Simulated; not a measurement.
## ZrO2 (P2_1/c) as a reference phase

Wanted: ZrO2 (P2_1/c) at rest, in the settings of the defect cells.

Calculated with an electronic-structure code; plane-wave PAW DFT, PBEsol; relaxation of a reference phase for chemical potentials; PAW set soft_1.

### 1. The structure

The structure is monoclinic, space group P2_1/c (No. 14). Conventional cell: a = 5.154 Å, b = 5.228 Å, c = 5.330 Å, α = 90.00°, β = 99.44°, γ = 90.00°. Zr has 7 O at 2.06 to 2.26 Å nearest. Nearest to O lie 3 Zr at 2.06 to 2.16 Å. Nearest to O lie 4 Zr at 2.16 to 2.26 Å. Farther neighbours and most contacts between anions are not listed.

### 2. Reference phase

Cell and atoms are relaxed together, until forces and stress fall under their thresholds.

Contents of pbesol/input.yaml:

```yaml
crystal:
  lattice:
    - [5.1539878, 0.0, 0.0]
    - [0.0, 5.2281087, 0.0]
    - [-0.873866, 0.0, 5.2575678]
  atoms:
    - { symbol: Zr, position: [0.72369083, 0.95785343, 0.79040241] }
    - { symbol: Zr, position: [0.72369083, 0.54214657, 0.29040241] }
    - { symbol: Zr, position: [0.27630917, 0.45785343, 0.70959759] }
    - { symbol: Zr, position: [0.27630917, 0.04214657, 0.20959759] }
    - { symbol: O, position: [0.0692086, 0.16628806, 0.84382813] }
    - { symbol: O, position: [0.0692086, 0.33371194, 0.34382813] }
    - { symbol: O, position: [0.55069697, 0.25742044, 0.02139567] }
    - { symbol: O, position: [0.44930303, 0.75742044, 0.47860433] }
    - { symbol: O, position: [0.55069697, 0.24257956, 0.52139567] }
    - { symbol: O, position: [0.44930303, 0.74257956, 0.97860433] }
    - { symbol: O, position: [0.9307914, 0.66628806, 0.65617187] }
    - { symbol: O, position: [0.9307914, 0.83371194, 0.15617187] }
basis:
  ecutwfc: 420
  xc_grid: 2
hamiltonian:
  xc: pbesol
  pseudopotentials: { kind: paw, paw: { folder: soft_1 }, xc_functional: pbe }
kpoints:
  mp_grid: { grid: [5, 5, 5] }
scf:
  occupations: { method: fermi_dirac, width: 0.01 }
  max_iter: 150
output:
  forces: true
  stress: true
relax:
  f_tol: 0.01
  max_steps: 60
  cell: {}
checkpoint:
  write: "../pbesol.run"
  compress: false
  write_wavefunctions: false
  write_every: 100000
```

The run is started by

```
dft run input.yaml --threads 4 --pin off --max-ram 6594MiB --backend cpu --events-out ev --progress --plain --runs-dir out
```

Numbers of over 12 decimals in the logs are rounded to 6 here.

The log of the run:

```text
[... repeated set-up lines and file paths are left out, and long positions are rounded to six places ...]
Engine: dft, x86_64-unknown-linux-gnu
Pseudopotentials: kind: paw
Pseudopotential: Zr, paw, valence charge 12, recommended cutoff 420 eV (normal), soft_1/Zr.paw
Pseudopotential: O, paw, valence charge 6, recommended cutoff 420 eV (normal), soft_1/O.paw
Functional definition: PBEsol
  exchange = pbesol_x
  correlation = pbesol_c
Crystal: 12 atoms, lattice volume = 141.668 Å³
Basis set: ecut = 420 eV, 2769 PW (Γ), exchange–correlation on 72×72×72 points (8 copies of the dense FFT grid, shifted against one another)
Bands: 60, of which v1, the nominal top of the filled ones, is band 48 counted from 1 (47 counted from 0)
Symmetry: 4 space group operations
Space group: P21/c (ITA 14), of the structure as read, at distance tolerance 5.2e-5 Å
k-points: 39 of 125
Non-local potential: Zr, projectors of the file, l = 0: 3, l = 1: 2, l = 2: 2, l = 3: 1
Non-local potential: O, projectors of the file, l = 0: 2, l = 1: 2, l = 2: 1
PAW form: soft (Blöchl's): semilocal exchange-correlation on the pseudo side does not see the compensation charge
PAW frozen core: Zr, regenerated for the run's functional, and the local potential with it (the file was generated under x = pbe(κ = 0.804, μ = 0.219515), c = pbe(β = 0.066725))
PAW frozen core: O, regenerated for the run's functional, and the local potential with it (the file was generated under x = pbe(κ = 0.804, μ = 0.219515), c = pbe(β = 0.066725))
PAW one-centre angular grid: Zr, 590 points (default); XC on 64 Gauss nodes
PAW one-centre angular grid: O, 110 points (default); XC on 64 Gauss nodes
Initial density: superposition of atomic densities (chi_scale 0.1, normalization cell, long waves kept (reshape's long-wave potential 0.02 eV rms))
Initial wavefunctions: pseudopotential atomic-orbital guess
Functional: x = pbesol(κ = 0.804, μ = 0.123457), c = pbesol(β = 0.046)
SCF iter   1: F=—  HF=-21023.573228 eV  |F-HF|=—  |Δ(HF+E_count)|=         —  Δρ=5.12e-2  dr2=3.31e0  ethr=3.10e-3  ⟨swp⟩=5.1  Hψ=8721  notcnv=0  defer=22
preconditioner: auto → Resta (q_TF=auto, 2.557 Å⁻¹)  ε∞=4.1  [insulator: Δε(μ)=3.481 eV  Ē_g=16.688 eV  σ=0.010 eV  W_gap=1.00  n_scr=34 (ndim 8)  ℏωp=29.3 eV  f_vac=0.000  D(μ)=0.00/eV (n_scr^D=0)  ε∞_Penn≈4.1]
SCF iter   2: F=—  HF=-21023.315887 eV  |F-HF|=—  |Δ(HF+E_count)|=   2.57e-1  Δρ=3.02e-2  dr2=1.11e0  ethr=3.10e-3  ⟨swp⟩=2.0  Hψ=2930  notcnv=0  defer=229
SCF iter   3: F=—  HF=-21023.237464 eV  |F-HF|=—  |Δ(HF+E_count)|=   7.84e-2  Δρ=1.35e-2  dr2=2.68e-1  ethr=1.15e-3  ⟨swp⟩=2.3  Hψ=3293  notcnv=0  defer=229
SCF iter   4: F=—  HF=-21023.187495 eV  |F-HF|=—  |Δ(HF+E_count)|=   5.00e-2  Δρ=3.31e-3  dr2=1.45e-2  ethr=2.80e-4  ⟨swp⟩=2.0  Hψ=3965  notcnv=0  defer=241
SCF iter   5: F=—  HF=-21023.195016 eV  |F-HF|=—  |Δ(HF+E_count)|=   7.52e-3  Δρ=1.38e-3  dr2=2.29e-3  ethr=1.51e-5  ⟨swp⟩=2.1  Hψ=3292  notcnv=0  defer=241
SCF iter   6: F=—  HF=-21023.195136 eV  |F-HF|=—  |Δ(HF+E_count)|=   1.20e-4  Δρ=6.96e-4  dr2=5.23e-4  ethr=2.39e-6  ⟨swp⟩=2.0  Hψ=3574  notcnv=0  defer=241
SCF iter   7: F=—  HF=-21023.195186 eV  |F-HF|=—  |Δ(HF+E_count)|=   5.01e-5  Δρ=1.95e-4  dr2=4.92e-5  ethr=5.45e-7  ⟨swp⟩=2.0  Hψ=2978  notcnv=0  defer=241
SCF iter   8: F=—  HF=-21023.195191 eV  |F-HF|=—  |Δ(HF+E_count)|=   4.63e-6  Δρ=4.13e-5  dr2=2.51e-6  ethr=5.12e-8  ⟨swp⟩=2.0  Hψ=3024  notcnv=0  defer=241
SCF iter   9: F=-21023.195193 eV  HF=-21023.195193 eV  |F-HF|=3.01e-8  |Δ(HF+E_count)|=   1.55e-6  Δρ=4.73e-6  dr2=4.03e-8  ethr=1.04e-10  ⟨swp⟩=3.1  Hψ=9551  notcnv=0
SCF 1 converged in 9 iterations: F = -21023.195193 eV  dr2 = 4.03e-8
  greatest PAW one-centre occupation: 0.996 electrons in one spin orbital (limit 2), on the Zr atom at site 3 (counted from 0), in its partial waves of l = 0
relax step   1: F+E_penalty+E_count = -21023.19519254 eV  Δ(F+E_penalty+E_count) = +0.000e0 eV  max|allowed force component| = 6.885e-2 eV/Å  Δτ_max = 0.0000 Å  P = -3.246 GPa  Ω = 141.668 Å³  (9 SCF iters, dr2 threshold 1.00e-7 eV, accepted)
[... the SCF cycles and remarks between the steps are left out from here to the last step ...]
relax step   2: F+E_penalty+E_count = -21023.22148319 eV  Δ(F+E_penalty+E_count) = -2.629e-2 eV  max|allowed force component| = 4.282e-2 eV/Å  Δτ_max = 0.0075 Å  P = +0.820 GPa  Ω = 139.136 Å³  energy of the carried Pulay correction = +6.639e-3 eV  (7 SCF iters, dr2 threshold 1.20e-6 eV, accepted)
relax step   3: F+E_penalty+E_count = -21023.22197112 eV  Δ(F+E_penalty+E_count) = -4.879e-4 eV  max|allowed force component| = 2.299e-2 eV/Å  Δτ_max = 0.0041 Å  P = +0.044 GPa  Ω = 139.650 Å³  energy of the carried Pulay correction = +5.281e-3 eV  (5 SCF iters, dr2 threshold 1.20e-6 eV, accepted)
relax step   4: F+E_penalty+E_count = -21023.22206168 eV  Δ(F+E_penalty+E_count) = -9.056e-5 eV  max|allowed force component| = 1.423e-2 eV/Å  Δτ_max = 0.0015 Å  P = -0.043 GPa  Ω = 139.687 Å³  energy of the carried Pulay correction = +5.184e-3 eV  (5 SCF iters, dr2 threshold 6.10e-8 eV, accepted)
relax step   5: F+E_penalty+E_count = -21023.22241194 eV  Δ(F+E_penalty+E_count) = -3.503e-4 eV  max|allowed force component| = 7.114e-3 eV/Å  Δτ_max = 0.0072 Å  P = -0.014 GPa  Ω = 139.634 Å³  energy of the carried Pulay correction = +5.324e-3 eV  (5 SCF iters, dr2 threshold 6.06e-8 eV, accepted)
relax step   6: F+E_penalty+E_count = -21023.21752437 eV  Δ(F+E_penalty+E_count) = +4.888e-3 eV  max|allowed force component| = 7.149e-3 eV/Å  Δτ_max = 0.0000 Å  P = -0.083 GPa  Ω = 139.634 Å³  stress off target by 9.96e-2 GPa  SCF on the basis re-selected at this cell (its energy is not comparable with the rows above)  (6 SCF iters)
relax step   7: F+E_penalty+E_count = -21023.21785777 eV  Δ(F+E_penalty+E_count) = -3.334e-4 eV  max|allowed force component| = 4.454e-3 eV/Å  Δτ_max = 0.0087 Å  P = +0.006 GPa  Ω = 139.526 Å³  energy of the carried Pulay correction = +2.817e-4 eV  (7 SCF iters, dr2 threshold 2.48e-8 eV, accepted)
relax step   8: F+E_penalty+E_count = -21023.21786124 eV  Δ(F+E_penalty+E_count) = -3.471e-6 eV  max|allowed force component| = 5.531e-4 eV/Å  Δτ_max = 0.0005 Å  P = +0.001 GPa  Ω = 139.533 Å³  energy of the carried Pulay correction = +2.658e-4 eV  (5 SCF iters, dr2 threshold 7.03e-9 eV, accepted)
iter 1 solved again at ethr=2.97e-8 eV; its pass at ethr=3.10e-3 eV (dr2=2.85e-5 eV) is discarded
SCF iter   1: F=—  HF=-21023.217624 eV  |F-HF|=—  |Δ(HF+E_count)|=         —  Δρ=5.90e-6  dr2=6.98e-9  ethr=2.97e-8  ⟨swp⟩=4.4  Hψ=16802  notcnv=0
SCF iter   2: F=—  HF=-21023.217610 eV  |F-HF|=—  |Δ(HF+E_count)|=   1.35e-5  Δρ=3.37e-6  dr2=2.33e-9  ethr=7.27e-12  ⟨swp⟩=3.1  Hψ=4703  notcnv=0
SCF iter   3: F=—  HF=-21023.217610 eV  |F-HF|=—  |Δ(HF+E_count)|=   4.07e-9  Δρ=1.28e-6  dr2=1.59e-9  ethr=2.43e-12  ⟨swp⟩=2.0  Hψ=3588  notcnv=0
SCF iter   4: F=-21023.217610 eV  HF=-21023.217610 eV  |F-HF|=0.00e0  |Δ(HF+E_count)|=  1.06e-10  Δρ=2.70e-7  dr2=5.04e-11  ethr=1.00e-12  ⟨swp⟩=3.0  Hψ=8753  notcnv=0
SCF 9 converged in 4 iterations: F = -21023.217610 eV  dr2 = 5.04e-11
relax step   9: F+E_penalty+E_count = -21023.21761014 eV  Δ(F+E_penalty+E_count) = +2.511e-4 eV  max|allowed force component| = 5.498e-4 eV/Å  Δτ_max = 0.0000 Å  P = -0.001 GPa  Ω = 139.533 Å³  stress off target by 7.65e-3 GPa  SCF on the basis re-selected at this cell (its energy is not comparable with the rows above)  (4 SCF iters)
basis re-selected at this cell: Δ(F+E_penalty+E_count) = +2.511e-4 eV, ΔP = -0.002 GPa vs the last step (what re-selecting the basis moved, of the pressure what is left beyond the Pulay correction that the steps carried, after the strain that the cell walked [...]
SCF converged after 4 iterations
Free energy (F): -21023.217610 eV
Harris-Foulkes:  -21023.217610 eV  (|F-HF|=0.00e0)
Internal energy: -21023.217610 eV  (E = F + TS)
E sigma→0 (E₀):  -21023.217610 eV
Fermi energy:    12.256185 eV
--- Per-component energies (eV) ---
  E_band       = -364.875748
  E_kinetic    = 2618.865154
  E_local      = -4936.876282  (includes V_loc(G=0)·N_el)
  E_nonlocal   = 714.969720
  E_hartree    = 1713.829315
  E_xc         = -1187.480277
  E_vxc        = -1464.822835  (∫ρ·V_xc dr)
  E_paw        = -12892.316094  (= ΣΔE_a)
  E_vpaw       = -724.675965  (= ΣTr[D̂ρ^β])
  E_aug_tail   = 0.006124  (compensation charges beyond the density's cutoff)
  E_ewald      = -7055.160457
  E_core_change = 0.945187  (= ΣΔE_core)
  E_smearing   = -0.000000  (= −TS)
  E_closure    = 0.000000  (closes the sum)
  Σ components = -21023.217610   (vs F -21023.217610, Δ=0.00e0)
--- Forces (eV/Å), atoms counted from 1 ---
  atom   1  Zr    -0.00003341     0.00054985     0.00022518
  atom   2  Zr    -0.00003341    -0.00054985     0.00022518
  atom   3  Zr     0.00003341     0.00054985    -0.00022518
  atom   4  Zr     0.00003341    -0.00054985    -0.00022518
  atom   5  O      0.00013627     0.00024130     0.00010215
  atom   6  O      0.00013627    -0.00024130     0.00010215
  atom   7  O      0.00022305     0.00026535    -0.00001791
  atom   8  O     -0.00022305     0.00026535     0.00001791
  atom   9  O      0.00022305    -0.00026535    -0.00001791
  atom  10  O     -0.00022305    -0.00026535     0.00001791
  atom  11  O     -0.00013627     0.00024130    -0.00010215
  atom  12  O     -0.00013627    -0.00024130    -0.00010215
  max |Σ_I F_I| component: 8.67e-19 eV/Å
--- Stress (GPa, compression-positive) ---
       -0.001869       0.000000       0.001541
        0.000000       0.005338       0.000000
        0.001541       0.000000      -0.007237
  P = ⅓ Tr σ = -0.0013 GPa (-0.013 kbar)
--- Relaxed structure (7 steps of the walk, 7 accepted, 2 SCFs on fresh bases) ---
  F+E_penalty+E_count = -21023.21761014 eV   max|allowed force component| = 5.498e-4 eV/Å   (the final SCF, on the basis selected at the relaxed cell)
  cell:  # Å, volume = 139.5328 Å³
    - [5.127775, 7.817068537428995e-19, -0.00704099]
    - [7.92948792564639e-19, 5.211321, 5.8391824050704976e-18]
    - [-0.876604, 5.739545239689052e-18, 5.222752]
  atoms:
    - { symbol: Zr, position: [0.722844, 0.956726, 0.790524] }
    - { symbol: Zr, position: [0.722844, 0.543274, 0.290524] }
    - { symbol: Zr, position: [0.277156, 0.456726, 0.709476] }
    - { symbol: Zr, position: [0.277156, 0.043274, 0.209476] }
    - { symbol: O, position: [0.070028, 0.163447, 0.841283] }
    - { symbol: O, position: [0.070028, 0.336553, 0.341283] }
    - { symbol: O, position: [0.551354, 0.257725, 0.020475] }
    - { symbol: O, position: [0.448646, 0.757725, 0.479525] }
    - { symbol: O, position: [0.551354, 0.242275, 0.520475] }
    - { symbol: O, position: [0.448646, 0.742275, 0.979525] }
    - { symbol: O, position: [0.929972, 0.663447, 0.658717] }
    - { symbol: O, position: [0.929972, 0.836553, 0.158717] }
```

The job ended after 25 s (4 threads of Intel Xeon Platinum 8375C at 2.90GHz (Ice Lake), shared host; peak memory 0.72 GiB; 96 s of CPU time).

Step by step:

```csv
step,energy less that of the first step (eV),largest force component (eV/Å),pressure (GPa),volume (Å³)
1,0.0000,0.0689,-3.25,141.67
2,-0.0263,0.0428,0.82,139.14
3,-0.0268,0.0230,0.04,139.65
4,-0.0269,0.0142,-0.04,139.69
5,-0.0272,0.0071,-0.01,139.63
6,-0.0223,0.0071,-0.08,139.63
7,-0.0227,0.0045,0.01,139.53
8,-0.0227,0.0006,0.00,139.53
9*,-0.0224,0.0006,0.00,139.53
```

Relaxation steps marked * repeat the geometry before them on a plane-wave basis chosen anew for their cell, so energy and pressure can jump there. The log counts 2 steps on a newly chosen plane-wave basis, not all of them marked here; energy and pressure can jump at such steps.

The run keeps the 4 symmetry operations that it works with, so distortions that break them were not tested.

```csv
cell as run,before,after,change
a (Å),5.154,5.128,-0.5 %
b (Å),5.228,5.211,-0.3 %
c (Å),5.330,5.296,-0.6 %
β (°),99.44,99.61,+0.2 %
volume (Å³/atom),11.81,11.63,-1.5 %
```

The atoms that moved most (Å, as changes of fractional coordinates times the final cell):

```csv
atom,dx,dy,dz,length
O12,-0.006,0.015,0.013,0.021
O6,0.006,0.015,-0.013,0.021
O11,-0.006,-0.015,0.013,0.021
O5,0.006,-0.015,-0.013,0.021
Zr1,-0.004,-0.006,0.001,0.007
Zr3,0.004,-0.006,-0.001,0.007
Zr2,-0.004,0.006,0.001,0.007
Zr4,0.004,0.006,-0.001,0.007
```

The relaxed structure:

```xyz
12
Lattice="5.1278 0.0000 -0.0070 0.0000 5.2113 0.0000 -0.8766 0.0000 5.2228" Properties=species:S:1:pos:R:3 pbc="T T T"
Zr    3.0136    4.9858    4.1236
Zr    3.4519    2.8312    1.5122
Zr    0.7993    2.3801    3.7035
Zr    1.2376    0.2255    1.0921
O    -0.3784    0.8518    4.3933
O     0.0599    1.7539    1.7819
O     2.8093    1.3431    0.1031
O     1.8802    3.9487    2.5013
O     2.3710    1.2626    2.7144
O     1.4419    3.8682    5.1127
O     4.1913    3.4574    3.4338
O     4.6296    4.3595    0.8224
```

This step gave:

| Quantity | Value |
| --- | --- |
| energy per atom on the program's zero | -1751.9348 eV |

The relaxation ends with a largest force component of 5.5e-4 eV/Å and a pressure of 0.00 GPa.

### 3. Outcome

```yaml
formation_energy_from_zr_hcp_and_o_o2_molecule: -3.521 eV/atom
volume_per_atom_start_and_end: 11.81 and 11.63 Å³
cell_vectors_at_the_end_lengths: 5.128, 5.211, 5.296 Å
```

**Reading.** The cell shrank by 1.5 % in volume. First to last step the energy falls by 0.022 eV, across changes of basis; the largest move, 0.021 Å, is that of O12 and 3 other atoms alike. The energy per atom is on the program's own zero and has a meaning only in differences between runs alike.

[Logs are printed without paths, hosts, clocks, repeated set-up lines and the standing remarks that a program may print on its own settings, such as how far it seeks lower states.]

[Elemental Th, Pa, Ac and Ra were run at their measured lattice, without relaxation.]

[Hosts, paths, dates, database ids (printed as entryN), source tags and the programs' standing remarks are cut or masked in the printed files.]
